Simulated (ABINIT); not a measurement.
Two runs on Diamond (Fd-3m, 2 atoms a cell).

The structure is cubic, space group Fd-3m (No. 227). Conventional cell: a = 3.567 Å, b = 3.567 Å, c = 3.567 Å, α = 90.00°, β = 90.00°, γ = 90.00°. C has 4 C at 1.54 Å nearest.

```xyz
2
Lattice="0.0000 1.7834 1.7834 1.7834 0.0000 1.7834 1.7834 1.7834 0.0000" Properties=species:S:1:pos:R:3 pbc="T T T"
C     0.0000    0.0000    0.0000
C     0.8917    0.8917    0.8917
```

The cell and positions come from the Crystallography Open Database and are kept as given unless a step says otherwise.

The first (ABINIT, G0W0 on LDA, norm-conserving files, 6×6×6 mesh, 33 bands, screening to 130.6 eV, Godby-Needs plasmon pole) moved the gap on the mesh from 4.16 eV to 5.52 eV.

**Question.** What gap does the second give (ABINIT, evGW0 on LDA, norm-conserving files, 6×6×6 mesh, 33 bands, screening to 130.6 eV, Godby-Needs plasmon pole, carried to self-consistency)?

5.68 eV, that is +0.16 eV from the first. Updating the levels in G widens the gap a little.

The 6×6×6 mesh is coarse for this cell, which bears on the long-range parts of exchange and screening.

Measured cost of this study's runs, whether or not they are used above (ABINIT, LDA, C, 2 atoms, cutoff 37 Ha), all on 4 MPI ranks of Intel Xeon Platinum 8488C (Sapphire Rapids), shared host:

| run | k-mesh | bands | screening cutoff | frequencies | runs | wall time |
| --- | --- | --- | --- | --- | --- | --- |
| SCF | 10×10×10 | – | – | – | 1 | 2.9 s |
| states at fixed density | 6×6×6 | 41 | – | – | 1 | 3.1 s |
| screening | 6×6×6 | 33 | 4.8 Ha | plasmon pole | 1 | 4.1 s |
| G0W0 self-energy | 6×6×6 | 33 | 4.8 Ha | plasmon pole | 1 | 2 s |
| evGW0 self-energy, one cycle | 6×6×6 | 33 | 4.8 Ha | plasmon pole | 3 | 19 s each |

Each time is that of one step. Some steps read the files of earlier runs, which need not all be listed here.

[Paths, hosts, dates, memory and timing lines, banners, echoed tables and standing remarks are left out of the program output.]

[Logs are printed without paths, hosts, clocks, repeated set-up lines and the standing remarks that a program may print on its own settings, such as how far it seeks lower states.]

[Runs of the session that timed out or met a known fault of the program may be left out.]

[Hosts, paths, dates, database ids (printed as entryN), source tags and the programs' standing remarks are cut or masked in the printed files.]

[G0W0 gaps are taken among the corrected bands and points alone; a level outside them can change the order at an edge.]

[Where the unnamed code stands beside ABINIT at settings called matched, ABINIT's density can come from a denser mesh and the files from another edition; pairs whose starting gaps differed by over 0.03 eV were left out, so agreement reads better than it is.]
